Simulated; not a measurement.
# Settings and their price: ionic liquid ethylammonium methanesulfonate on Au(111) at 450 K (112 atoms)

The cell holds 112 atoms: 36 Au, 12 C, 4 N, 44 H, 4 S and 12 O. Cell: a = 8.655 Å, b = 9.994 Å, c = 16.069 Å, α = 90.0°, β = 90.0°, γ = 90.0°. It derives from Au (Au(111), 3 layers of 3 x 4 atoms, a = 4.08 A). 4 ethylammonium, 4 methanesulfonate placed at random, at 1.24 g/cm³, on a fixed slab of Au(111), 3 layers of 3 x 4 atoms, a = 4.08 Å, filling the gap to the slab's periodic image; overlaps pushed apart, then 10 ps at 700 K with 12-6 metals of Heinz, Vaia, Farmer and Naik (J. Phys. Chem. C 112, 17281 (2008)); MMFF94 bonds, angles, torsions, charges and radii (Halgren, J. Comput. Chem. 17, 490 (1996)) in harmonic and 12-6 forms; charges of ions scaled by 0.8. Snapshot after 30 ps at 450 K and fixed volume. Regions: solid, 36 atoms (36 Au); liquid, 76 atoms (12 C, 4 N, 44 H, 4 S and 12 O).

Geometry: as built.

Reference run: Kohn-Sham DFT, PBE+D4, PAW (set soft_2, large core), plane waves, cutoff 420 eV, k-mesh 2×2×1, gaussian smearing of 0.05 eV.

| Property | Result |
| --- | --- |
| r.m.s. force component | 0.988 eV/Å |
| pressure | 2.961 GPa |
| spacing of highest filled and lowest empty level | 0.0377 eV |
| SCF cycles | 24 |
| time | 2.8 min on 8 threads of Arm Neoverse V1, shared host |

**Question.** The same geometry is run again with each of these changes. How far do the results move, and how long does each run take?
- support functions low
- support functions medium
- support functions medium, radius 3.38 Å
- scf.algorithm = "density_mixing"

Differences are against the plane-wave reference (Kohn-Sham DFT, PBE+D4, PAW (set soft_2, large core), plane waves), whose r.m.s. force component is 0.988 eV/Å. Energies are set beside the reference only for runs with its functional, potentials and electron count. Times are for 8 threads of Arm Neoverse V1, shared host. The reference's time includes the DOS, ELF, the stress and grids, which some other runs skip.

```tsv
run	Δ force, r.m.s. (meV/Å)	share of r.m.s. force (%)	Δ energy (meV/atom)	Δ pressure (GPa)	cycles	time	host memory (GiB)
reference	-	-	-	-	24	2.8 min	9.7
support functions low	5.23	0.529	-3.56	-	35	3.2 min	3.6
support functions medium	5.19	0.526	-3.59	-	40	3.7 min	3.9
support functions medium, radius 3.38 Å	6.11	0.618	-3.57	-	39	3.4 min	3.6
scf.algorithm = "density_mixing"	0	0	0	0	24	2.7 min	9.6
```

Scf.algorithm = "density_mixing" had no effect here: forces stay within 0.002 meV/Å and the energy within 0.002 meV/atom. Among numerical settings that move the forces the force difference runs from 5.2 meV/Å (support functions medium) to 6.1 meV/Å (support functions medium, radius 3.38 Å). Differences between support functions and plane waves include what basis error the plane-wave run still has. The force difference hardly changes among these support-function runs, which points to the basis of the plane-wave reference as its main source. 

[Logs are printed without paths, hosts, clocks, repeated set-up lines and the standing remarks that a program may print on its own settings, such as how far it seeks lower states.]

[Hosts, paths, dates, database ids (printed as entryN), source tags and the programs' standing remarks are cut or masked in the printed files.]

[The MMFF94 radii named for the starting cell were scaled by 0.96; in molecules described by MMFF94, hydrogen bound to N, O or S took a small fixed 12-6 site in their place.]
